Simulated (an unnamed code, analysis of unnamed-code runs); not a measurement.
# K4ZnP2 (R-3m), nudged elastic band: V_K hop (3.9 Å) (q = 0), part 2 of 4

Aim: the barrier of one jump in K4ZnP2 (R-3m) at charge 0: V_K hop (3.9 Å). The model is a cell of 28 host atoms with 1 K taken out; K is the atom that moves.

unnamed code; plane-wave PAW DFT, PBEsol; nudged elastic band between two relaxed defect structures.

So far: Set-up; Relaxation of the start point, charge 0.

## Step 3: Relaxation of the end point, charge 0

Level of this step: plane-wave PAW DFT, PBEsol; relaxation of all atoms of a defect supercell (unnamed code).

The end point is relaxed in the same cell and settings, so that the two energies compare.

Input file q0_M1.end/input.yaml:

```yaml
crystal:
  lattice:
    - [-5.5764425, 9.65868174, -2.0e-08]
    - [-11.152885, 0.0, 0.0]
    - [-2.78822125, 1.60978031, 8.63752999]
  atoms:
    - { symbol: K, position: [0.604286, 0.604286, 0.374285] }
    - { symbol: K, position: [0.10422799, 0.10422799, 0.37463208] }
[... 3 atom lines left out ...]
    - { symbol: P, position: [0.45763345, 0.45763345, 0.25419927] }
[... 1 atom line left out ...]
    - { symbol: K, position: [0.39577201, 0.89577201, 0.62536792] }
    - { symbol: K, position: [0.10422799, 0.60422799, 0.37463208] }
    - { symbol: K, position: [0.30739046, 0.80739046, 0.15565723] }
    - { symbol: K, position: [0.19260954, 0.69260954, 0.84434277] }
[... 3 atom lines left out ...]
    - { symbol: K, position: [0.89577201, 0.39577201, 0.62536792] }
    - { symbol: K, position: [0.60422799, 0.10422799, 0.37463208] }
    - { symbol: K, position: [0.80739046, 0.30739046, 0.15565723] }
    - { symbol: K, position: [0.69260954, 0.19260954, 0.84434277] }
[... 6 atom lines left out ...]
    - { symbol: Zn, position: [0.5, 0.5, 0.0] }
[... 1 atom line left out ...]
    - { symbol: P, position: [0.54236655, 0.54236655, 0.74580073] }
basis:
  ecutwfc: 420
  xc_grid: 2
hamiltonian:
  xc: pbesol
kpoints:
  mp_grid: { grid: [1, 1, 1], shift: [0.25, 0.25, 0.25] }
magnetization:
  spin_polarized: true
  initial_magnetization: 1
  spin_locking: { lock_magnetization: hard }
scf:
  occupations: { method: fixed }
  max_iter: 100
output:
  forces: true
relax:
  f_tol: 0.02
  max_steps: 70
  random_displacement: { amplitude: 0.03, seed: 7393 }
```

Launch:

```
$ dft run input.yaml --threads 4 --pin off --max-ram 7536MiB --backend cpu --events-out ev --progress --plain --runs-dir out
```

Numbers of over 12 decimals in the logs are rounded to 6 here.

The program printed:

```text
[...]
Crystal: 27 atoms, lattice volume = 930.453 Å³
Basis set: ecut = 420 eV, 18241 PW (Γ), exchange–correlation on 150×150×128 points (8 copies of the dense FFT grid, shifted against one another)
Bands: 139, of which v1, the nominal top of the filled ones, is band 112 counted from 1 (111 counted from 0)
Symmetry: 1 space group operations
k-points: 1
[...]
Starting moments: Σ|m| = 1 μB on 27 of 27 sites
[...]
SCF iter   1: F=—  HF=-41796.395561 eV  |F-HF|=—  |Δ(HF+E_count)|=         —  Δρ=1.74e-2 (↑1.74e-2 ↓1.73e-2)  dr2=1.62e1  dr2_m=5.98e-2  M=1.000 μB ∫|m|=1.032 μB  β_m=0.30  ethr=3.10e-3  ⟨swp⟩=5.0  Hψ=988  notcnv=0  defer=46
[...]
- { symbol: P, position: [0.043457, 0.044132, 0.747994] }
    - { symbol: K, position: [0.400493, 0.892906, 0.632332] }
    - { symbol: K, position: [0.118311, 0.593127, 0.387413] }
    - { symbol: K, position: [0.304216, 0.812457, 0.140986] }
    - { symbol: K, position: [0.213029, 0.672482, 0.806424] }
    - { symbol: Zn, position: [-0.005668, 0.501490, 0.010763] }
    - { symbol: P, position: [0.452580, 0.956222, 0.263964] }
    - { symbol: P, position: [0.024105, 0.550229, 0.758177] }
[...]
- { symbol: K, position: [0.671918, 0.213585, 0.806282] }
    - { symbol: Zn, position: [0.500963, -0.005259, 0.010793] }
    - { symbol: P, position: [0.956047, 0.452913, 0.263914] }
    - { symbol: P, position: [0.549701, 0.024491, 0.758210] }
    - { symbol: K, position: [0.894028, 0.894397, 0.633877] }
    - { symbol: K, position: [0.804383, 0.804827, 0.176463] }
    - { symbol: K, position: [0.688742, 0.689155, 0.866014] }
    - { symbol: Zn, position: [0.501683, 0.502082, -0.006112] }
    - { symbol: P, position: [0.955959, 0.956269, 0.257580] }
    - { symbol: P, position: [0.551630, 0.552214, 0.742506] }
[key lines of the parts left out:]
SCF converged after 11 iterations
Magnetization: 1.0000 μB (112.0000 up, 111.0000 down)
Free energy (F): -41793.057064 eV
Fermi energy:    3.293397 (↑ 3.243990, ↓ 3.293397) eV
```

The job ended after 86 s (4 threads of Arm Neoverse V2, shared host; peak memory 1.6 GiB; 5.5 min of CPU time).

Step by step:

```csv
step,energy less that of the first step (eV),largest force component (eV/Å)
1,0.0000,0.6270
2,-0.2498,0.3032
3,-0.3493,0.1329
4,-0.3691,0.0509
5,-0.3715,0.0224
6,-0.3728,0.0036
```

The atoms that moved most (Å, from the sites as typed, ahead of the random displacement, the mean shift of all atoms taken out):

```csv
atom,dx,dy,dz,length
K4,-0.248,0.143,-0.357,0.457
K18,-0.016,-0.256,-0.330,0.418
K11,0.213,0.141,-0.329,0.416
K1,0.199,-0.113,0.076,0.242
K9,0.006,0.161,0.109,0.195
K16,-0.136,-0.086,0.108,0.194
P21,0.120,0.096,0.106,0.187
P14,-0.024,-0.152,0.106,0.186
```

Neighbours of K1 at the end:

```csv
atom,distance (Å)
P27,3.130
P6,3.257
P20,3.498
P13,3.498
K17,3.791
K10,3.792
K23,3.900
K15,3.962
K8,3.965
```

Numbers from this step:

- free energy: -41793.0571 eV
- total moment: 1 μB
- integral of the absolute spin density: 1.187 μB
- spin contamination: 0.002760
- largest move from the ideal geometry of this structure, a common shift of the far atoms taken out: 0.4257 Å

The relaxation gained 0.373 eV and ended with a largest force component of 0.0036 eV/Å. The end lies within 1 meV of the start.

(Continued in part 3 of 4.)

[Logs are printed without paths, hosts, clocks, repeated set-up lines and the standing remarks that a program may print on its own settings, such as how far it seeks lower states.]

[Hosts, paths, dates, database ids (printed as entryN), source tags and the programs' standing remarks are cut or masked in the printed files.]
